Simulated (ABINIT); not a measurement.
# KBr (Pm-3m): one start, several treatments of the self-energy, part 2 of 3

Aim: compare treatments of exchange, screening and correlation for the gap of KBr (Pm-3m).

ABINIT 10.8.3.22 (patched build); LDA and many-body steps on it, plane waves. Known limits of the many-body steps: not at the basis limit; no spin-orbit coupling; coarse k mesh.

So far. Step 5 (G0W0, Hybertsen-Louie plasmon pole): Against G0W0 in ABINIT (2×2×2 mesh, 57 bands, screening to 122.5 eV, Godby-Needs plasmon pole), the gap moves by +0.093 eV. Step 6 (G0W0, von der Linden-Horsch plasmon pole): Against G0W0 in ABINIT (2×2×2 mesh, 57 bands, screening to 122.5 eV, Godby-Needs plasmon pole), the gap moves by +0.101 eV.

## (7) G0W0, Engel-Farid plasmon pole

Level of this step: G0W0 on LDA, plane waves, norm-conserving pseudopotentials (ABINIT).

File run.abi:

```
acell 3*1.0 Angstrom
rprim 
  4.043499000000 0.000000000000 0.000000000000
  0.000000000000 4.043499000000 0.000000000000
  0.000000000000 0.000000000000 4.043499000000
ntypat 2
znucl 19 35
natom 2
typat 1 2
xred 
  0.000000000000 0.000000000000 0.000000000000
  0.500000000000 0.500000000000 0.500000000000
pp_dirpath "pseudos"
pseudos "K.upf, Br.upf"
ecut 32
ngkpt 2 2 2
nshiftk 1
shiftk 0 0 0
kptopt 1
chksymbreak 0
istwfk *1
occopt 1
irdwfk 1
optdriver 4
nband 57
gwcalctyp 0
ecutsigx 32
symsigma 1
nkptgw 2
kptgw 
  0.5000000000 0.5000000000 0.0000000000
  0.0000000000 0.0000000000 0.0000000000
bdgw 
  6 10
  6 11
ecuteps 4.5
irdscr 1
ppmodel 4
indata_prefix "in"
outdata_prefix "out"
tmpdata_prefix "tmp"
```

Started as:

```
> abinit run.abi > log
```

Output:

```text
.Version 10.8.3.22 of ABINIT. v10.8.2 released Aug 2026.

 Symmetries : space group Pm -3 m (#221); Bravais cP (primitive cubic)
[... echo of the input left out ...]
== DATASET  1 ==================================================================
-   mpi_nproc: 1, omp_nthreads: -1 (-1 if OMP is not activated)

--- !DatasetInfo
iteration_state: {dtset: 1, }
dimensions: {natom: 2, nkpt: 4, mband: 57, nsppol: 1, nspinor: 1, nspden: 1, mpw: 3900, }
cutoff_energies: {ecut:  32.0, pawecutdg:  -1.0, }
[...]
Band     E0 <VxcDFT>   SigX SigC(E0)      Z dSigC/dE  Sig(E)    E-E0       E
[...]
10   6.528  -8.328  -3.363  -3.118   0.846  -0.182  -6.766   1.562   8.090
       11   6.528  -8.328  -3.363  -3.118   0.846  -0.182  -6.766   1.562   8.090

== END DATASET(S) ==============================================================
================================================================================

 -outvars: echo values of variables after computation  --------
           etotal      0.0000000000E+00
            nband          57
             nkpt           4
          spgroup         221
 [... the other variables as echoed above ...]

 Calculation completed.
```

Wall time 7 s (1 MPI rank of Arm Neoverse N1, shared host); peak memory 0.17 GiB.

Numbers from this step:

- G0W0 gap on the points computed: 5.821 eV
- starting gap on the mesh: 3.473 eV
- k of the valence top: 0.5, 0.5, 0
- k of the conduction bottom: 0, 0, 0
- least direct G0W0 gap on the computed points: 6.12 eV

Against G0W0 in ABINIT (2×2×2 mesh, 57 bands, screening to 122.5 eV, Godby-Needs plasmon pole), the gap moves by +0.010 eV.

## (8) One-shot SEX

This step: one-shot SEX on LDA, plane waves, norm-conserving pseudopotentials.

run.abi, as its differences from that of step 7:

```diff
@@ -25,3 +25,3 @@
 nband 57
-gwcalctyp 0
+gwcalctyp 6
 ecutsigx 32
@@ -37,3 +37,2 @@
 irdscr 1
-ppmodel 4
 indata_prefix "in"
```

Started as:

```
> abinit run.abi > log
```

Output:

```text
.Version 10.8.3.22 of ABINIT. v10.8.2 released Aug 2026.

 Symmetries : space group Pm -3 m (#221); Bravais cP (primitive cubic)
[... echo of the input left out ...]
== DATASET  1 ==================================================================
-   mpi_nproc: 1, omp_nthreads: -1 (-1 if OMP is not activated)

--- !DatasetInfo
iteration_state: {dtset: 1, }
dimensions: {natom: 2, nkpt: 4, mband: 57, nsppol: 1, nspinor: 1, nspden: 1, mpw: 3900, }
cutoff_energies: {ecut:  32.0, pawecutdg:  -1.0, }
[...]
Band     E0 <VxcDFT>   SigX SigC(E0)      Z dSigC/dE  Sig(E)    E-E0       E
[...]
10   6.528  -8.328  -3.363   1.364   1.000   0.000  -1.999   6.329  12.856
       11   6.528  -8.328  -3.363   1.364   1.000   0.000  -1.999   6.329  12.856

== END DATASET(S) ==============================================================
================================================================================

 -outvars: echo values of variables after computation  --------
           etotal      0.0000000000E+00
            nband          57
             nkpt           4
          spgroup         221
 [... the other variables as echoed above ...]

 Calculation completed.
```

The job ended after 4 s (1 MPI rank; peak memory 0.14 GiB).

This step gave:

```
quasiparticle gap on the points computed              : 4.426 eV
starting gap on the mesh                              : 3.473 eV
k of the valence top                                  : 0.5, 0.5, 0
k of the conduction bottom                            : 0, 0, 0
least direct quasiparticle gap on the computed points : 4.825 eV
```

Against G0W0 in ABINIT (2×2×2 mesh, 57 bands, screening to 122.5 eV, Godby-Needs plasmon pole), the gap moves by −1.385 eV.

## (9) One-shot COHSEX

This step: one-shot COHSEX on LDA, plane waves, norm-conserving pseudopotentials.

run.abi, as its differences from that of step 8:

```diff
@@ -25,3 +25,3 @@
 nband 57
-gwcalctyp 6
+gwcalctyp 7
 ecutsigx 32
```

Started as:

```
> abinit run.abi > log
```

Output:

```text
.Version 10.8.3.22 of ABINIT. v10.8.2 released Aug 2026.

 Symmetries : space group Pm -3 m (#221); Bravais cP (primitive cubic)
[... echo of the input left out ...]
== DATASET  1 ==================================================================
-   mpi_nproc: 1, omp_nthreads: -1 (-1 if OMP is not activated)

--- !DatasetInfo
iteration_state: {dtset: 1, }
dimensions: {natom: 2, nkpt: 4, mband: 57, nsppol: 1, nspinor: 1, nspden: 1, mpw: 3900, }
cutoff_energies: {ecut:  32.0, pawecutdg:  -1.0, }
[...]
Band     E0 <VxcDFT>   SigX SigC(E0)      Z dSigC/dE  Sig(E)    E-E0       E
[...]
10   6.528  -8.328  -3.363  -4.185   1.000   0.000  -7.548   0.780   7.308
       11   6.528  -8.328  -3.363  -4.185   1.000   0.000  -7.548   0.780   7.308

== END DATASET(S) ==============================================================
================================================================================

 -outvars: echo values of variables after computation  --------
           etotal      0.0000000000E+00
            nband          57
             nkpt           4
          spgroup         221
 [... the other variables as echoed above ...]

 Calculation completed.
```

Run time: 4 s. Hardware: 1 MPI rank; peak memory 0.15 GiB.

This step gave:

- quasiparticle gap on the points computed: 7.208 eV
- starting gap on the mesh: 3.473 eV
- k of the valence top: 0.5, 0.5, 0
- k of the conduction bottom: 0, 0, 0
- least direct quasiparticle gap on the computed points: 7.475 eV

Against G0W0 in ABINIT (2×2×2 mesh, 57 bands, screening to 122.5 eV, Godby-Needs plasmon pole), the gap moves by +1.397 eV.

## (10) One-shot Hartree-Fock

This step: one-shot Hartree-Fock on LDA, plane waves, norm-conserving pseudopotentials.

run.abi, as its differences from that of step 9:

```diff
@@ -24,4 +24,4 @@
 optdriver 4
-nband 57
-gwcalctyp 7
+nband 12
+gwcalctyp 5
 ecutsigx 32
@@ -35,4 +35,4 @@
   6 11
-ecuteps 4.5
-irdscr 1
+ixc_sigma 40
+fftgw 31
 indata_prefix "in"
```

Started as:

```
> abinit run.abi > log
```

Output:

```text
.Version 10.8.3.22 of ABINIT. v10.8.2 released Aug 2026.

 Symmetries : space group Pm -3 m (#221); Bravais cP (primitive cubic)
[... echo of the input left out ...]
== DATASET  1 ==================================================================
-   mpi_nproc: 1, omp_nthreads: -1 (-1 if OMP is not activated)

--- !DatasetInfo
iteration_state: {dtset: 1, }
dimensions: {natom: 2, nkpt: 4, mband: 12, nsppol: 1, nspinor: 1, nspden: 1, mpw: 3900, }
cutoff_energies: {ecut:  32.0, pawecutdg:  -1.0, }
[...]
Band     E0 <VxcDFT>   SigX SigC(E0)      Z dSigC/dE  Sig(E)    E-E0       E
[...]
10   6.528  -8.328  -3.363   0.000   1.000   0.000  -3.363   4.965  11.493
       11   6.528  -8.328  -3.363   0.000   1.000   0.000  -3.363   4.965  11.493

== END DATASET(S) ==============================================================
================================================================================

 -outvars: echo values of variables after computation  --------
           etotal      0.0000000000E+00
            nband          12
             nkpt           4
          spgroup         221
 [... the other variables as echoed above ...]

 Calculation completed.
```

Wall time 3.7 s (1 MPI rank); peak memory 0.13 GiB.

Numbers from this step:

- quasiparticle gap on the points computed: 11.84 eV
- starting gap on the mesh: 3.473 eV
- k of the valence top: 0.5, 0.5, 0
- k of the conduction bottom: 0, 0, 0
- least direct quasiparticle gap on the computed points: 12.11 eV

Against G0W0 in ABINIT (2×2×2 mesh, 57 bands, screening to 122.5 eV, Godby-Needs plasmon pole), the gap moves by +6.027 eV.

## (11) Screening, 2×2×2 mesh, 57 bands, screening to 122.5 eV

This step: RPA screening on LDA, plane waves, norm-conserving pseudopotentials.

run.abi, as its differences from that of step 10:

```diff
@@ -23,16 +23,14 @@
 irdwfk 1
-optdriver 4
-nband 12
-gwcalctyp 5
-ecutsigx 32
-symsigma 1
-nkptgw 2
-kptgw 
-  0.5000000000 0.5000000000 0.0000000000
-  0.0000000000 0.0000000000 0.0000000000
-bdgw 
-  6 10
-  6 11
-ixc_sigma 40
-fftgw 31
+optdriver 3
+nband 57
+ecuteps 4.5
+inclvkb 2
+awtr 1
+symchi 1
+gwcalctyp 2
+nfreqre 16
+freqremax 40 eV
+nfreqim 8
+spmeth 1
+nomegasf 120
 indata_prefix "in"
```

Started as:

```
> abinit run.abi > log
```

Output:

```text
.Version 10.8.3.22 of ABINIT. v10.8.2 released Aug 2026.

 Symmetries : space group Pm -3 m (#221); Bravais cP (primitive cubic)
[... echo of the input left out ...]
== DATASET  1 ==================================================================
-   mpi_nproc: 1, omp_nthreads: -1 (-1 if OMP is not activated)

--- !DatasetInfo
iteration_state: {dtset: 1, }
dimensions: {natom: 2, nkpt: 4, mband: 57, nsppol: 1, nspinor: 1, nspden: 1, mpw: 3900, }
cutoff_energies: {ecut:  32.0, pawecutdg:  -1.0, }
electrons: {nelect:   1.60000000E+01, charge:   0.00000000E+00, occopt:   1.00000000E+00, tsmear:   1.00000000E-02, }

 SCREENING: Calculation of the susceptibility and dielectric matrices

 Based on a program developped by R.W. Godby, V. Olevano, G. Onida, and L. Reining.
 Incorporated in ABINIT by V. Olevano, G.-M. Rignanese, and M. Torrent.
.Using double precision arithmetic ; gwpc =  8

[... cell and pseudopotentials left out ...]
--------------------------------------------------------------------------------

 ==== K-mesh for the wavefunctions ====
 Number of points in the irreducible wedge :     4
[... list of points left out ...]
 Together with 48 symmetry operations and time-reversal symmetry
 yields     8 points in the full Brillouin Zone.

 ==== Q-mesh for the screening function ====
 Number of points in the irreducible wedge :     4
[... list of points left out ...]
 Together with 48 symmetry operations and time-reversal symmetry
 yields     8 points in the full Brillouin Zone.

 setmesh: FFT mesh size selected  =    27x   27x   27
          total number of points  =        19683

 vcoul_init : cutoff-mode = AUXILIARY_FUNCTION
 q-points for optical limit:   1
     1)      0.000010    0.000020    0.000030

- screening: taking advantage of time-reversal symmetry
- Maximum band index for partially occupied states nbvw = 8
- Remaining bands to be divided among processors   nbcw = 49
- Number of bands treated by each node ~49

 Number of electrons calculated from density =   16.0000; Expected =   16.0000
 average of density, n =  0.035863
 r_s =    1.8811
 omega_plasma =   18.2676 [eV]

 calculating chi0 at frequencies [eV] :
  1    0.000000E+00    0.000000E+00
  2    2.666667E+00    0.000000E+00
  3    5.333333E+00    0.000000E+00
[...]
23    0.000000E+00    4.652438E+01
 24    0.000000E+00    6.550683E+01

--------------------------------------------------------------------------------
  q-point number  1        q = ( 0.000000, 0.000000, 0.000000) [r.l.u.]
--------------------------------------------------------------------------------
[... chi0 elements left out ...]
  [... further frequencies ...]

 No. of calculated frequencies >  15, stop printing
 For q-point:  0.000010 0.000020 0.000030
  dielectric constant =   3.6105
  dielectric constant without local fields =   4.2614

  Average fulfillment of the sum rule on Im[epsilon] for q-point    1 :     62.94  [%]
[... wings left out ...]
  q-point number  2        q = ( 0.500000, 0.000000, 0.000000) [r.l.u.]
--------------------------------------------------------------------------------
[... chi0 elements left out ...]
  [... further frequencies ...]

 No. of calculated frequencies >  15, stop printing
  Average fulfillment of the sum rule on Im[epsilon] for q-point    2 :     72.35  [%]

 [... 2 further q-points ...]
```

It took 13 s on 1 MPI rank; peak memory 0.24 GiB.

This step gave:

```
ε∞ with local fields, on this mesh, along the program's q direction : 3.611
the same without local fields                                       : 4.261
plasma frequency                                                    : 18.27 eV
plane waves in the screening matrix                                 : 203
```

## (12) G0W0, contour deformation

This step: G0W0 on LDA, plane waves, norm-conserving pseudopotentials.

run.abi, as its differences from that of step 11:

```diff
@@ -23,14 +23,16 @@
 irdwfk 1
-optdriver 3
+optdriver 4
 nband 57
+gwcalctyp 2
+ecutsigx 32
+symsigma 1
+nkptgw 2
+kptgw 
+  0.5000000000 0.5000000000 0.0000000000
+  0.0000000000 0.0000000000 0.0000000000
+bdgw 
+  6 10
+  6 11
 ecuteps 4.5
-inclvkb 2
-awtr 1
-symchi 1
-gwcalctyp 2
-nfreqre 16
-freqremax 40 eV
-nfreqim 8
-spmeth 1
-nomegasf 120
+irdscr 1
 indata_prefix "in"
```

Started as:

```
> abinit run.abi > log
```

Output:

```text
.Version 10.8.3.22 of ABINIT. v10.8.2 released Aug 2026.

 Symmetries : space group Pm -3 m (#221); Bravais cP (primitive cubic)
[... echo of the input left out ...]
== DATASET  1 ==================================================================
-   mpi_nproc: 1, omp_nthreads: -1 (-1 if OMP is not activated)

--- !DatasetInfo
iteration_state: {dtset: 1, }
dimensions: {natom: 2, nkpt: 4, mband: 57, nsppol: 1, nspinor: 1, nspden: 1, mpw: 3900, }
cutoff_energies: {ecut:  32.0, pawecutdg:  -1.0, }
[...]
Band     E0 <VxcDFT>   SigX SigC(E0)      Z dSigC/dE  Sig(E)    E-E0       E
[...]
11   6.528  -8.328  -3.363  -3.057   0.817  -0.224  -6.769   1.559   8.086
       11   0.000   0.000   0.000  -0.000   0.000   0.000  -0.000  -0.000  -0.000

== END DATASET(S) ==============================================================
================================================================================

 -outvars: echo values of variables after computation  --------
           etotal      0.0000000000E+00
            nband          57
             nkpt           4
          spgroup         221
 [... the other variables as echoed above ...]

 Calculation completed.
```

The job ended after 10 s (1 MPI rank; peak memory 0.23 GiB).

Numbers from this step:

```
G0W0 gap on the points computed              : 5.718 eV
starting gap on the mesh                     : 3.473 eV
k of the valence top                         : 0.5, 0.5, 0
k of the conduction bottom                   : 0, 0, 0
least direct G0W0 gap on the computed points : 6.012 eV
```

Against G0W0 in ABINIT (2×2×2 mesh, 57 bands, screening to 122.5 eV, Godby-Needs plasmon pole), the gap moves by −0.093 eV.

[end of part 2 of 3]

[Paths, hosts, dates, memory and timing lines, banners, echoed tables and standing remarks are left out of the program output.]

[Logs are printed without paths, hosts, clocks, repeated set-up lines and the standing remarks that a program may print on its own settings, such as how far it seeks lower states.]

[Runs of the session that timed out or met a known fault of the program may be left out.]

[Hosts, paths, dates, database ids (printed as entryN), source tags and the programs' standing remarks are cut or masked in the printed files.]

[G0W0 gaps are taken among the corrected bands and points alone; a level outside them can change the order at an edge.]

[Where the unnamed code stands beside ABINIT at settings called matched, ABINIT's density can come from a denser mesh and the files from another edition; pairs whose starting gaps differed by over 0.03 eV were left out, so agreement reads better than it is.]
